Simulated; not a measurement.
# Charge state 0 of As_Al-Te_O in Al2O3 (R-3c), part 2 of 2

Aim: the structure, spin and electronic states of As_Al-Te_O in Al2O3 (R-3c) with charge 0. The model is a cell of 80 host atoms with 1 Al and 1 O taken out and 1 As and 1 Te put in.

Plane-wave PAW DFT, PBEsol; relaxation and single points of a defect supercell.

So far: Starting point; Relaxing the atoms, PBEsol.

## (3) Levels and charges at this geometry

Level of this step: plane-wave PAW DFT, PBEsol; single point of a neutral defect supercell on the structure relaxed with PBEsol; PAW set soft_1.

The relaxed structure is kept and the sampling changed to a 2×2×2 shifted mesh. This run also reports how far each state near the gap is spread.

The sampling is now a 2×2×2 shifted mesh.

q0.point/input.yaml

```yaml
crystal:
  checkpoint: "../q0.relax.run"
  host: checkpoint
basis:
  ecutwfc: 420
  xc_grid: 2
hamiltonian:
  xc: pbesol
  pseudopotentials: { kind: paw, paw: { folder: soft_1 }, xc_functional: pbe }
kpoints:
  mp_grid: { grid: [2, 2, 2], shift: [0.5, 0.5, 0.5] }
scf:
  occupations: { method: fermi_dirac, width: 0.01 }
  max_iter: 60
output:
  forces: true
  eigenvalues: true
  charged_corrections:
    epsilon: [3.29, 3.29, 3.26]
    static_epsilon: [9.66, 9.66, 11.75]
    defect_position: [0.525512, 0.35197, 0.449054]
  eigenstates: { localisation: true }
  populations: true
  band_densities: [{ bands: [v1, v1] }, { bands: [c1, c1] }]
  write_density: true
  write_potential: true
  volumetric_format: npy
  elf: true
checkpoint:
  read: "../q0.relax.run"
  write: "../q0.point.run"
  compress: false
  write_wavefunctions: false
  write_every: 100000
```

Started as:

```
> dft run input.yaml --threads 4 --pin off --max-ram 7536MiB --backend cpu --events-out ev --progress --plain --runs-dir out
```

Numbers of over 12 decimals in the logs are rounded to 6 here.

What it wrote:

```text
[...]
crystal.checkpoint: the structure is that of <dir>, a `relax` run, at its step 9: its result, under pbesol at a charge of 0 e; 80 atoms read, 0 with a starting moment; crystal.structure_sha256 for this input is
[...]
Crystal: 80 atoms, lattice volume = 684.717 Å³
Basis set: ecut = 420 eV, 13355 PW (Γ), exchange–correlation on 144×144×144 points (8 copies of the dense FFT grid, shifted against one another)
Bands: 283, of which v1, the nominal top of the filled ones, is band 203 counted from 1 (202 counted from 0)
Symmetry: 1 space group operations
[...]
k-points: 4 of 8 (time reversal used)
[...]
Stability of the state it starts from, as read at its close in the unpolarized treatment: not read negative (Ritz values of 1 − χ₀K, real part plus size of imaginary part, from 1.1 to 2.5, by its mixing steps under no symmetry)
[...]
iter 1 solved again at ethr=4.92e-7 eV; its pass at ethr=3.10e-3 eV (dr2=2.00e-3 eV) is discarded
[...]
SCF iter   6: F=-54442.056261 eV  HF=-54442.056261 eV  |F-HF|=1.04e-8  |Δ(HF+E_count)|=   6.48e-9  Δρ=9.22e-7  dr2=5.14e-9  ethr=1.24e-11  ⟨swp⟩=13.2  Hψ=7856  notcnv=0
SCF 1 converged in 6 iterations: F = -54442.056261 eV  dr2 = 5.14e-9
[...]
SCF converged after 6 iterations
Free energy (F): -54442.056261 eV
[...]
Internal energy: -54442.056261 eV  (E = F + TS)
E sigma→0 (E₀):  -54442.056261 eV
Fermi energy:    11.906303 eV
[...]
--- Forces (eV/Å), atoms counted from 1 ---
  atom   1  Al    -0.01938873     0.00213959     0.02363470
  atom   2  As     0.01734610     0.04142778     0.00348824
  [... 13 atoms left out ...]
  atom  16  O      0.01763782     0.02286641    -0.00310104
  [... 1 atom left out ...]
  atom  18  O     -0.00603134    -0.01210924    -0.00715489
  [... 1 atom left out ...]
  atom  20  O      0.00402625     0.01944883     0.02119408
  [... 5 atoms left out ...]
  atom  26  O     -0.00452598    -0.04150637     0.01336611
  [... 14 atoms left out ...]
  atom  41  Al     0.00084923    -0.01887053     0.00288218
  [... 5 atoms left out ...]
  atom  47  O      0.02012363    -0.00842253    -0.01039605
  [... 1 atom left out ...]
  atom  49  Te     0.01897802     0.02659767     0.07740972
  [... 3 atoms left out ...]
  atom  53  Al     0.01003635     0.00259085    -0.00076487
  atom  54  Al     0.00036515     0.02519678    -0.02188097
  [... 26 atoms left out ...]
  max |Σ_I F_I| component: 1.03e-5 eV/Å
--- Band table (eV) ---
[...]
[... further k-points left out ...]
--- Löwdin populations: 80 sites ---
  site symbol       q [e]
     0     Al      1.7792
     1     As     14.0531
  [... 13 atoms left out ...]
    15      O      6.7865
  [... 1 atom left out ...]
    17      O      6.8206
  [... 1 atom left out ...]
    19      O      6.7166
  [... 5 atoms left out ...]
    25      O      6.7353
  [... 14 atoms left out ...]
    40     Al      1.9500
  [... 5 atoms left out ...]
    46      O      6.7812
  [... 1 atom left out ...]
    48     Te     15.5509
  [... 3 atoms left out ...]
    52     Al      1.8969
    53     Al      1.9016
  [... 26 atoms left out ...]
  spilling = 0.007848 (of n_electrons = 406.000000)
--- Band densities, each state counted as filled ---
  window                                       electrons  max residual (eV)  cut levels
  bands: [v1, v1]                               2.000000            6.4e-10           0
  bands: [c1, c1]                               2.000000             7.8e-5           0
```

Wall time 71 s (4 threads of Arm Neoverse V1, shared host); peak memory 3.8 GiB.

Under PBEsol at a 2×2×2 shifted mesh the largest force component on this structure is 0.13 eV/Å, so it isn't at rest in these settings.

From eigenstates.tsv, first k-point; energies on the run's zero. The participation number counts the atoms that a state is spread over, of 80; bands count from 0.

```csv
spin,band,energy (eV),occupation,participation,largest share on,share
both,197,8.083,2.00,26.1,O47,0.09
both,198,8.284,2.00,11.7,O18,0.24
both,199,8.801,2.00,13.8,O20,0.12
both,200,9.928,2.00,7.3,Te49,0.32
both,201,10.433,2.00,6.1,Te49,0.37
both,202,10.592,2.00,8.0,O25,0.21
both,203,13.141,0.00,5.1,As2,0.41
both,204,14.460,0.00,9.7,As2,0.27
both,205,14.802,0.00,54.6,As2,0.08
both,206,15.284,0.00,9.7,As2,0.26
both,207,16.145,0.00,65.3,Al54,0.04
```

Under PBEsol at the first k-point of a 2×2×2 shifted mesh, the highest filled state is spread over 8 of 80 atoms, and the lowest empty one, 2.55 eV above it, is spread over 5 of 80 atoms.

Löwdin populations of the atoms near the centre, and their excess over far atoms of the same element, which can also hold differences between inequivalent host sites (the log counts sites from 0):

```csv
atom,distance from the centre (Å),electrons,excess
Te49,0.80,15.551,-
As2,1.55,14.053,-
O18,2.34,6.821,0.043
O47,2.40,6.781,0.004
O20,2.44,6.717,-0.061
Al53,2.45,1.897,0.155
O26,2.56,6.735,-0.042
O16,2.84,6.787,0.009
```

Smooth density of the highest filled band in the ab plane at fractional z = 0.449, through the centre, with atoms of As and O and Al and Te within 0.45 Å of it.

Values in Å⁻³, 13 rows by 16 columns, each cell a mean:
```
0.00 0.00 0.00 0.00 0.00 0.00 0.00 0.00 0.00 0.00 0.00 0.00 0.00 0.00 0.00 0.00
0.01 0.01 0.00 0.00 0.00 0.00 0.00 0.00 0.00 0.00 0.00 0.00 0.00 0.00 0.00 0.00
0.00 0.01 0.04 0.01 0.00 0.00 0.00 0.00 0.00 0.00 0.00 0.00 0.00 0.00 0.00 0.00
0.00 0.00 0.05 0.02 0.00 0.00 0.00 0.00 0.00 0.00 0.00 0.00 0.00 0.00 0.00 0.00
0.00 0.00 0.00 0.02 0.05 0.02 0.00 0.00 0.00 0.00 0.00 0.00 0.00 0.00 0.00 0.00
0.02 0.03 0.04 0.03 0.16 0.12 0.03 0.00 0.00 0.00 0.00 0.00 0.00 0.00 0.00 0.00
0.02 0.09 0.08 0.08 0.06 0.07 0.03 0.00 0.01 0.00 0.00 0.00 0.00 0.00 0.00 0.00
0.00 0.01 0.01 0.01 0.00 0.03 0.02 0.02 0.05 0.02 0.00 0.00 0.00 0.00 0.00 0.00
0.00 0.01 0.01 0.00 0.00 0.00 0.00 0.01 0.05 0.04 0.01 0.02 0.00 0.00 0.00 0.00
0.00 0.00 0.01 0.00 0.00 0.00 0.00 0.00 0.02 0.02 0.04 0.04 0.03 0.00 0.01 0.00
0.00 0.00 0.00 0.00 0.00 0.00 0.00 0.00 0.00 0.01 0.01 0.03 0.03 0.01 0.00 0.00
0.00 0.00 0.00 0.00 0.00 0.00 0.00 0.00 0.00 0.00 0.00 0.00 0.01 0.00 0.00 0.00
0.00 0.00 0.00 0.00 0.00 0.00 0.00 0.00 0.00 0.00 0.00 0.00 0.00 0.00 0.00 0.00
```
Columns run along a (10.3 Å), rows up along b (10.3 Å). Atoms in or near the plane, at fractional coordinates: As at (0.37, 0.51), O at (0.13, 0.27), Al at (0.43, 0.93), O at (0.16, 0.52), O at (0.13, 0.78), Al at (0.93, 0.43), Te at (0.62, 0.30), Al at (0.92, 0.93), O at (0.62, 0.77).

Smooth density of the lowest empty band in the ab plane at fractional z = 0.449, through the centre, with atoms of As and O and Al and Te within 0.45 Å of it.

Values in Å⁻³, 13 rows by 16 columns, each cell a mean:
```
0.01 0.00 0.00 0.00 0.00 0.00 0.00 0.00 0.00 0.00 0.00 0.00 0.00 0.00 0.00 0.00
0.01 0.01 0.00 0.00 0.00 0.00 0.00 0.00 0.00 0.00 0.00 0.00 0.00 0.00 0.00 0.00
0.00 0.02 0.08 0.01 0.00 0.00 0.00 0.00 0.00 0.00 0.00 0.00 0.00 0.00 0.00 0.00
0.00 0.01 0.08 0.03 0.01 0.01 0.01 0.00 0.00 0.00 0.00 0.00 0.00 0.00 0.00 0.00
0.00 0.00 0.00 0.03 0.13 0.13 0.04 0.00 0.00 0.00 0.00 0.00 0.00 0.00 0.00 0.00
0.01 0.01 0.00 0.02 0.13 0.29 0.22 0.06 0.01 0.00 0.00 0.00 0.00 0.00 0.00 0.00
0.00 0.01 0.01 0.01 0.03 0.07 0.10 0.09 0.04 0.01 0.00 0.00 0.00 0.00 0.00 0.00
0.00 0.00 0.00 0.00 0.02 0.16 0.18 0.04 0.03 0.02 0.00 0.00 0.00 0.00 0.00 0.00
0.00 0.00 0.00 0.00 0.00 0.02 0.06 0.04 0.00 0.01 0.01 0.01 0.00 0.00 0.00 0.00
0.00 0.00 0.00 0.00 0.00 0.00 0.00 0.00 0.01 0.01 0.01 0.01 0.02 0.00 0.00 0.00
0.00 0.00 0.00 0.00 0.00 0.00 0.00 0.00 0.00 0.02 0.01 0.00 0.01 0.00 0.00 0.00
0.00 0.00 0.00 0.00 0.00 0.00 0.00 0.00 0.00 0.00 0.00 0.00 0.00 0.00 0.00 0.00
0.00 0.00 0.00 0.00 0.00 0.00 0.00 0.00 0.00 0.00 0.00 0.00 0.00 0.00 0.00 0.00
```
Columns run along a (10.3 Å), rows up along b (10.3 Å). Atoms in or near the plane, at fractional coordinates: As at (0.37, 0.51), O at (0.13, 0.27), Al at (0.43, 0.93), O at (0.16, 0.52), O at (0.13, 0.78), Al at (0.93, 0.43), Te at (0.62, 0.30), Al at (0.92, 0.93), O at (0.62, 0.77).

Electrostatic potential energy in the ab plane at fractional z = 0.449, through the centre, with atoms of As and O and Al and Te within 0.45 Å of it. With pseudopotentials it is smooth inside the atoms' cores, unlike the true potential.

Ten even steps from '0' (-22 eV) to '9' (14 eV), each cell a mean:
```
89999745754665799997347646656
69999988864897579999878856985
57899988886578568899989875786
56325887888654454237888887544
77100377677777674001676777776
88610057776458888300377675588
98874268887547988863588787679
98888899888888988788999889999
98778888888999987778999999999
99877886446899998767899999999
99734775465479999876688888899
99810376489747999997468754578
89972268558955889999878745755
68999789854444666789999856996
47899989987656510147999975687
46436887889988603632689987654
77100476678999823994278887776
88500067666689972498048886468
98863268877669997311037898668
98888899989889998864468999999
98777899999999988888888999999
99877789999999998778999999999
99986578888899999876798888999
99997237864568999983368755579
```
Columns run along a (10.3 Å; values clipped at the 3rd and 97th percentile), rows up along b (10.3 Å). Atoms in or near the plane, at fractional coordinates: As at (0.37, 0.51), O at (0.13, 0.27), Al at (0.43, 0.93), O at (0.16, 0.52), O at (0.13, 0.78), Al at (0.93, 0.43), Te at (0.62, 0.30), Al at (0.92, 0.93), O at (0.62, 0.77).

From the caveats of place-levels on the PBEsol run of this state at a 2×2×2 shifted mesh, each cut to its opening words:

- charge 0: its displacements don't fall off away from the defect: farther atoms stand 0.044 Å off the host's places

## (4) What came out

* charge: 0
* total moment: none, the run has no spin polarisation
* energy gained in the first finished relaxation of this state as set up: 17.06 eV, from the randomly displaced start
* largest displacement from the ideal sites: 0.70 Å
* atoms nearest to the centre: Te 0.80, As 1.55, O 2.34, O 2.40, O 2.44, Al 2.45 Å
* highest filled state at the first k-point: spread over 8 of 80 atoms
* lowest empty state at the first k-point: 2.55 eV above it, spread over 5 of 80 atoms

What this shows: At charge 0 the cell relaxes by 17.06 eV from its start (a figure that depends in part on that start) in its first finished relaxation; after the last one (PBEsol) atoms stand up to 0.70 Å from the ideal sites; at the first k-point the highest filled state is spread over 8 of 80 atoms and the lowest empty one lies 2.55 eV above it. place-levels (PBEsol) holds charge 0 at 0 μB, and puts (+1/0) at 2.64 eV and (0/−1) at 4.66 eV above the valence top, with a gap of 6.04 eV. The energy fell by 17.059 eV from the randomly displaced start; against the sites as typed, As2 ends farthest off, by 0.70 Å, once the mean shift is taken out. What this leaves open: PBEsol makes the gap too small and tends to spread out bound carriers; spin–orbit coupling, which can matter with heavy atoms, is left out; force components of up to 0.13 eV/Å remain in a run at the final settings.

[Logs are printed without paths, hosts, clocks, repeated set-up lines and the standing remarks that a program may print on its own settings, such as how far it seeks lower states.]

[Hosts, paths, dates, database ids (printed as entryN), source tags and the programs' standing remarks are cut or masked in the printed files.]

[A defect's name tells the site on which it was built; relaxed atoms can leave that site.]

[For some hosts the program warned that the k-mesh of the response run may be too coarse for force constants and the static dielectric constant; such warnings are not shown here.]
